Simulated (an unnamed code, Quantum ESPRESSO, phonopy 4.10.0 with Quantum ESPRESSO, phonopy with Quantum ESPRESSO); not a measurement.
# Tm (P6_3/mmc): zone-centre modes from displaced atoms

Is this structure of Tm (P6_3/mmc) stable at the zone centre?

Calculated with Quantum ESPRESSO 7.5; DFT PBE, scalar-relativistic, plane waves, PseudoDojo norm-conserving, 4f in core pseudopotentials (first level).

## 1. The starting structure

The structure is hexagonal, space group P6_3/mmc (No. 194). Conventional cell: a = 3.538 Å, b = 3.538 Å, c = 5.555 Å, α = 90.00°, β = 90.00°, γ = 120.00°. Tm has 12 Tm at 3.45 to 3.54 Å nearest.

## 2. A first look

A cheap run with smearing and empty bands tells whether the crystal has a gap, which sets the smearing width and the k meshes later on.

This step: DFT PBE, scalar-relativistic, plane waves, norm-conserving pseudopotentials, 4f in core (unnamed code).

input.yaml reads:

```yaml
crystal:
  lattice:
    - [3.5375, 0.0, 0.0]
    - [-1.76875, 3.06356487, 0.0]
    - [0.0, 0.0, 5.5546]
  atoms:
    - { symbol: Tm, position: [0.33333333, 0.66666667, 0.25] }
    - { symbol: Tm, position: [0.66666667, 0.33333333, 0.75] }
kpoints:
  mp_grid: { grid: [6, 6, 4] }
hamiltonian:
  xc: pbe
  pseudopotentials:
    kind: nc
    paw: { Tm: "pseudopotentials/pbe/nc/lanthanide_3plus/Tm.nc.paw" }
scf:
  occupations: { method: gaussian, width: 0.1 }
output:
  forces: true
  stress: true
  eigenvalues: true
```

On the command line:

```bash
dft run input.yaml --threads 2 --pin off --max-ram 5120MiB --backend cpu --events-out ev --progress --plain --runs-dir out
```

Numbers of over 12 decimals in the logs are rounded to 6 here.

The log of the run:

```text
Engine: dft, aarch64-unknown-linux-gnu
Pseudopotentials: kind: nc
Pseudopotential: Tm, nc, valence charge 11, recommended cutoff 680.284656 eV (normal), <dir>
Functional definition: PBE
  parameter kappa = 0.804
  parameter beta = 0.066725
  exchange = pbe_x(kappa = kappa, mu = beta*pi^2/3)
  correlation = pbe_c(beta = beta)
Crystal: 2 atoms, lattice volume = 60.197 Å³
Basis set: ecut = 680.284656 eV, 2429 PW (Γ), exchange–correlation on 64×64×96 points (8 copies of the dense FFT grid, shifted against one another)
Bands: 15, of which v1, the nominal top of the filled ones, is band 11 counted from 1 (10 counted from 0)
Symmetry: 24 space group operations
Space group: P63/mmc (ITA 194), of the structure as read, at distance tolerance 3.9e-5 Å
k-points: 21 of 144
Non-local potential: Tm, projectors of the file, l = 0: 2, l = 1: 2, l = 2: 2, l = 3: 1
Initial density: superposition of atomic densities (chi_scale 0.1, normalization cell)
[...]
E_xc         = -633.194149
  E_vxc        = -420.321893  (∫ρ·V_xc dr)
  E_ewald      = -1617.386109
  E_smearing   = -0.016168  (= −TS)
  E_closure    = 0.000000  (closes the sum)
  Σ components = -2495.739223   (vs F -2495.739223, Δ=0.00e0)
--- Forces (eV/Å), atoms counted from 1 ---
  atom   1  Tm    -0.00000000    -0.00000000     0.00000000
  atom   2  Tm     0.00000000    -0.00000000     0.00000000
  max |Σ_I F_I| component: 2.78e-17 eV/Å
--- Stress (GPa, compression-positive) ---
        0.382502       0.000000       0.000000
        0.000000       0.382502      -0.000000
        0.000000      -0.000000      -0.940458
  P = ⅓ Tr σ = -0.0585 GPa (-0.585 kbar)
--- Band table (eV; the first three rows and the last of 21) ---
  k-point 0: bands = [... 7 lower, -14.8901, 4.5047, 7.8620, 11.0187, 12.2186, 12.2186, 12.5846, 12.9333]
  k-point 1: bands = [... 7 lower, -14.9458, 4.9549, 7.3956, 10.8561, 12.0572, 12.0572, 12.1407, 12.5884]
  k-point 2: bands = [... 7 lower, -14.9783, 6.1288, 6.1288, 11.2735, 11.2735, 12.1347, 12.1347, 12.1347]
  k-point 20: bands = [... 7 lower, -14.9980, 9.5910, 9.5910, 9.7328, 9.7328, 10.6029, 10.6029, 13.3722]
[key lines of the parts left out:]
SCF converged after 6 iterations
Free energy (F): -2495.739223 eV
Fermi energy:    10.229291 eV
```

Elapsed: 0.87 s, on 2 threads of Arm Neoverse V2, shared host; peak memory 0.27 GiB.

Numbers from this step:

* pressure: -0.05848 GPa
* volume per atom: 30.10 Å³
* gap on the k-mesh: 0 eV

No gap opens on this mesh, so smearing is kept; the start stands at -0.058 GPa.

## 3. The level's own cell, Quantum ESPRESSO PBE

A level has its own equilibrium cell, which is sought here. Plane waves with 4f in core potentials: the basis doesn't move with the atoms and converges with the cutoff.

This step: DFT PBE, scalar-relativistic, plane waves, PseudoDojo norm-conserving, 4f in core pseudopotentials (Quantum ESPRESSO 7.5).

relax.py reads:

```python
import os
import numpy as np
from ase.io import read, write
from ase.calculators.espresso import Espresso, EspressoProfile
from ase.constraints import FixSymmetry
from ase.optimize import BFGS
from ase.filters import FrechetCellFilter

def calculator(label):
    return Espresso(profile=EspressoProfile(command='mpirun -n 2 pw.x -nk 2', pseudo_dir=os.path.abspath('pseudo')), directory=label,
                    pseudopotentials={'Tm': 'Tm.upf'}, kpts=(15, 15, 8),
                    input_data=dict(ecutwfc=52.0, ecutrho=208.0, occupations='smearing', smearing='fd', degauss=0.00735, conv_thr=1e-10,
                                    mixing_beta=0.7, electron_maxstep=200, tprnfor=True, tstress=True))

atoms = read('POSCAR')
atoms.set_constraint(FixSymmetry(atoms, symprec=1e-3))
atoms.calc = calculator('relax')
opt = BFGS(FrechetCellFilter(atoms), trajectory='relax.traj')
if not opt.run(fmax=0.002, steps=80):
    raise RuntimeError('relaxation not converged')
print('cell', atoms.cell.cellpar().round(4), 'volume per atom', round(atoms.get_volume() / len(atoms), 4))
```

POSCAR reads:

```
Tm
 1.0000000000000000
     3.5375000000000001    0.0000000000000000    0.0000000000000000
    -1.7687500000000000    3.0635648700000000    0.0000000000000000
     0.0000000000000000    0.0000000000000000    5.5545999999999998
 Tm 
   2
Direct
  0.3333333299999999  0.6666666699999999  0.2500000000000000
  0.6666666700000000  0.3333333300000000  0.7499999999999999
```

On the command line:

```bash
python relax.py
```

The log of the run:

```text
[clock times left out]
Step          Energy          fmax
BFGS:    0    -2495.871286        0.123005
BFGS:    1    -2495.871407        0.105515
BFGS:    2    -2495.871377        0.018425
BFGS:    3    -2495.871393        0.016401
BFGS:    4    -2495.871500        0.000493
cell [  3.5346   3.5346   5.5166  90.      90.     120.    ] volume per atom 29.844
```

Hardware: 2 MPI ranks.

Step by step:

| step | energy less that of the first step (eV) | volume (Å³) |
| --- | --- | --- |
| 1 | 0.0000 | 60.20 |
| 2 | -0.0001 | 60.10 |
| 3 | -0.0001 | 59.63 |
| 4 | -0.0001 | 59.64 |
| 5 | -0.0002 | 59.69 |

| conventional cell, symmetrised | before | after | change |
| --- | --- | --- | --- |
| a (Å) | 3.538 | 3.535 | -0.1 % |
| b (Å) | 3.538 | 3.535 | -0.1 % |
| c (Å) | 5.555 | 5.517 | -0.7 % |
| volume (Å³/atom) | 30.10 | 29.84 | -0.8 % |

Final coordinates:

```xyz
2
Lattice="3.5346 0.0000 0.0000 -1.7673 3.0611 0.0000 0.0000 0.0000 5.5166" Properties=species:S:1:pos:R:3 pbc="T T T"
Tm    0.0000    2.0407    1.3792
Tm    1.7673    1.0204    4.1375
```

Numbers from this step:

* volume per atom: 29.84 Å³

The cutoff is raised for this step, since the stress converges more slowly than the forces and a low one would shrink the cell.

## 4. Forces on displaced atoms, Quantum ESPRESSO PBE (own cell)

At the zone centre all cells move alike, so single atoms of the unit cell are moved, by 0.02 Å along the few directions that symmetry leaves unlike.

forces.py reads:

```python
import os
import numpy as np
from ase.io import read, write
from ase.calculators.espresso import Espresso, EspressoProfile
from glob import glob

def calculator(label):
    return Espresso(profile=EspressoProfile(command='mpirun -n 2 pw.x -nk 2', pseudo_dir=os.path.abspath('pseudo')), directory=label,
                    pseudopotentials={'Tm': 'Tm.upf'}, kpts=(15, 15, 8),
                    input_data=dict(ecutwfc=42.0, ecutrho=168.0, occupations='smearing', smearing='fd', degauss=0.00735, conv_thr=1e-10,
                                    mixing_beta=0.7, electron_maxstep=200, tprnfor=True, tstress=False))

forces = []
for name in sorted(glob('POSCAR-*')):
    atoms = read(name, format='vasp')
    atoms.calc = calculator(name.replace('POSCAR', 'disp'))
    forces.append(atoms.get_forces())
    print(name, 'energy', round(atoms.get_potential_energy(), 6), 'eV  largest force', round(float(abs(forces[-1]).max()), 5), 'eV/A', flush=True)
np.save('forces.npy', np.array(forces))
```

POSCAR reads:

```
Tm
 1.0000000000000000
     3.5346108315863498    0.0000000000000000    0.0000000000000000
    -1.7673054157931749    3.0610627726454189    0.0000000000000000
     0.0000000000000000    0.0000000000000000    5.5166221999999996
 Tm 
   2
Direct
  0.3333333333333333  0.6666666666666666  0.2500000000000000
  0.6666666666666666  0.3333333333333333  0.7499999999999999
```

displace.py reads:

```python
import phonopy
from phonopy.interface.calculator import read_crystal_structure, write_supercells_with_displacements

cell, info = read_crystal_structure('POSCAR', interface_mode='vasp')
ph = phonopy.Phonopy(cell, supercell_matrix=[1, 1, 1], primitive_matrix='P')
ph.generate_displacements(distance=0.02)
write_supercells_with_displacements('vasp', ph.supercell, ph.supercells_with_displacements)
ph.save('phonopy_disp.yaml')
print(len(ph.supercells_with_displacements), 'displaced supercells of', len(ph.supercell), 'atoms')
```

On the command line:

```bash
python displace.py
python forces.py
```

The log of the run:

```text
POSCAR-001 energy -2495.733807 eV  largest force 0.07305 eV/A
```

The largest force component is 0.073 eV/Å.

## 5. From forces to phonons, Quantum ESPRESSO PBE (own cell)

Forces over shifts give the constants, symmetry fills in the rest, and the drift of the forces is removed so that the acoustic modes vanish at Γ.

phonons.py reads:

```python
import numpy as np
import phonopy

ph = phonopy.load('phonopy_disp.yaml', produce_fc=False, is_nac=False)
f = np.load('forces.npy')
ph.forces = f - f.mean(axis=1, keepdims=True)
ph.produce_force_constants()
ph.symmetrize_force_constants()
ph.run_qpoints([[0, 0, 0]])
print('THz', np.round(ph.qpoints.frequencies[0], 3))
ph.set_irreps([0, 0, 0], degeneracy_tolerance=0.05)
ph.show_irreps()
```

On the command line:

```bash
python phonons.py
```

The log of the run:

```text
THz [0.    0.    0.    2.077 2.077 3.543]

-------------------------------
  Irreducible representations
-------------------------------
q-point: [0. 0. 0.]
Point group: 6/mmm
Point group at q-point: 6/mmm

Original rotation matrices:

     1         2         3         4         5         6
 --------  --------  --------  --------  --------  --------
  1  0  0  -1  0  0   1 -1  0  -1  1  0   0 -1  0   0  1  0
  0  1  0   0 -1  0   1  0  0  -1  0  0   1 -1  0  -1  1  0
  0  0  1   0  0 -1   0  0  1   0  0 -1   0  0  1   0  0 -1

     7         8         9        10        11        12
 --------  --------  --------  --------  --------  --------
 -1  0  0   1  0  0  -1  1  0   1 -1  0   0  1  0   0 -1  0
  0 -1  0   0  1  0  -1  0  0   1  0  0  -1  1  0   1 -1  0
  0  0  1   0  0 -1   0  0  1   0  0 -1   0  0  1   0  0 -1

    13        14        15        16        17        18
 --------  --------  --------  --------  --------  --------
  0 -1  0   0  1  0  -1  0  0   1  0  0  -1  1  0   1 -1  0
 -1  0  0   1  0  0  -1  1  0   1 -1  0   0  1  0   0 -1  0
  0  0 -1   0  0  1   0  0 -1   0  0  1   0  0 -1   0  0  1

    19        20        21        22        23        24
 --------  --------  --------  --------  --------  --------
  0  1  0   0 -1  0   1  0  0  -1  0  0   1 -1  0  -1  1  0
  1  0  0  -1  0  0   1 -1  0  -1  1  0   0 -1  0   0  1  0
  0  0 -1   0  0  1   0  0 -1   0  0  1   0  0 -1   0  0  1

Transformation matrix:

 1.000 -0.000  0.000
 0.000  1.000  0.000
 0.000  0.000  1.000

Rotation matrices after transformation matrix:

     E         i        C6        S3        C3        S6
 --------  --------  --------  --------  --------  --------
  1  0  0  -1  0  0   1 -1  0  -1  1  0   0 -1  0   0  1  0
  0  1  0   0 -1  0   1  0  0  -1  0  0   1 -1  0  -1  1  0
  0  0  1   0  0 -1   0  0  1   0  0 -1   0  0  1   0  0 -1

    C2        sgh       C3        S6        C6        S3
 --------  --------  --------  --------  --------  --------
 -1  0  0   1  0  0  -1  1  0   1 -1  0   0  1  0   0 -1  0
  0 -1  0   0  1  0  -1  0  0   1  0  0  -1  1  0   1 -1  0
  0  0  1   0  0 -1   0  0  1   0  0 -1   0  0  1   0  0 -1

   C2''       sgv       C2'       sgd      C2''       sgv
 --------  --------  --------  --------  --------  --------
  0 -1  0   0  1  0  -1  0  0   1  0  0  -1  1  0   1 -1  0
 -1  0  0   1  0  0  -1  1  0   1 -1  0   0  1  0   0 -1  0
  0  0 -1   0  0  1   0  0 -1   0  0  1   0  0 -1   0  0  1

    C2'       sgd      C2''       sgv       C2'       sgd
 --------  --------  --------  --------  --------  --------
  0  1  0   0 -1  0   1  0  0  -1  0  0   1 -1  0  -1  1  0
  1  0  0  -1  0  0   1 -1  0  -1  1  0   0 -1  0   0  1  0
  0  0 -1   0  0  1   0  0 -1   0  0  1   0  0 -1   0  0  1

Character table:

  1 (  -0.000): Not found. Try adjusting tolerance value in IRREPS.
    ( 3,   0.0) ( 3, 180.0) ( 2,   0.0) ( 2, 180.0) ( 0,   0.0) ( 0,   0.0)
    ( 1, 180.0) ( 1,   0.0) ( 0,   0.0) ( 0,   0.0) ( 2,   0.0) ( 2, 180.0)
    ( 1, 180.0) ( 1,   0.0) ( 1, 180.0) ( 1,   0.0) ( 1, 180.0) ( 1,   0.0)
    ( 1, 180.0) ( 1,   0.0) ( 1, 180.0) ( 1,   0.0) ( 1, 180.0) ( 1,   0.0)

  4 (   2.077): E2g
    ( 2,   0.0) ( 2,   0.0) ( 1, 180.0) ( 1, 180.0) ( 1, 180.0) ( 1, 180.0)
    ( 2,   0.0) ( 2,   0.0) ( 1, 180.0) ( 1, 180.0) ( 1, 180.0) ( 1, 180.0)
    ( 0,   0.0) ( 0,   0.0) ( 0,   0.0) ( 0,   0.0) ( 0,   0.0) ( 0,   0.0)
    ( 0,   0.0) ( 0,   0.0) ( 0,   0.0) ( 0,   0.0) ( 0,   0.0) ( 0,   0.0)

  6 (   3.543): B1g
    ( 1,   0.0) ( 1,   0.0) ( 1, 180.0) ( 1, 180.0) ( 1,   0.0) ( 1,   0.0)
    ( 1, 180.0) ( 1, 180.0) ( 1,   0.0) ( 1,   0.0) ( 1, 180.0) ( 1, 180.0)
    ( 1, 180.0) ( 1, 180.0) ( 1,   0.0) ( 1,   0.0) ( 1, 180.0) ( 1, 180.0)
    ( 1,   0.0) ( 1,   0.0) ( 1, 180.0) ( 1, 180.0) ( 1,   0.0) ( 1,   0.0)
```

Numbers from this step:

| Item | Value |
| --- | --- |
| highest optical zone-centre mode (no LO-TO term) | 118.2 cm⁻¹ |
| lowest optical zone-centre mode | 69.27 cm⁻¹ |

No LO-TO term; unit eigenvectors of the mass-weighted matrix. Modes at Γ:

| mode | frequency (cm⁻¹) |
| --- | --- |
| 1 | 0.0 |
| 2 | 0.0 |
| 3 | 0.0 |
| 4 | 69.3 |
| 5 | 69.3 |
| 6 | 118.2 |

Displacements in mode 4 (69.3 cm⁻¹), the largest set to 1:
```
Tm1  0.00  1.00  0.00
Tm2  0.00 -1.00  0.00
```

Displacements in mode 6 (118.2 cm⁻¹), the largest set to 1:
```
Tm1  0.00  0.00  1.00
Tm2  0.00  0.00 -1.00
```

The lowest optical mode at Γ lies at 69 cm⁻¹.

## 6. Outcome

- space group after relaxation: P6_3/mmc
- highest optical zone-centre mode (no LO-TO term) (first level): 118.2 cm⁻¹

With Quantum ESPRESSO PBE the optical modes of Tm at the zone centre run from 69 to 118 cm⁻¹, so it is stable at Γ. These are harmonic frequencies at zero temperature: anharmonic shifts and linewidths and thermal expansion are left out. Spin-orbit coupling is left out, which can matter for the heavy elements here. In a metal the frequencies hang on the k mesh and the smearing, most of all near Kohn anomalies. The 4f electrons are frozen in the core as for a trivalent ion, so their moments and any magnetic order are left out.

[Host names and launcher messages were left out of these logs when they were recorded.]

[Logs are printed without paths, hosts, clocks, repeated set-up lines and the standing remarks that a program may print on its own settings, such as how far it seeks lower states.]

[Hosts, paths, dates, database ids (printed as entryN), source tags and the programs' standing remarks are cut or masked in the printed files.]
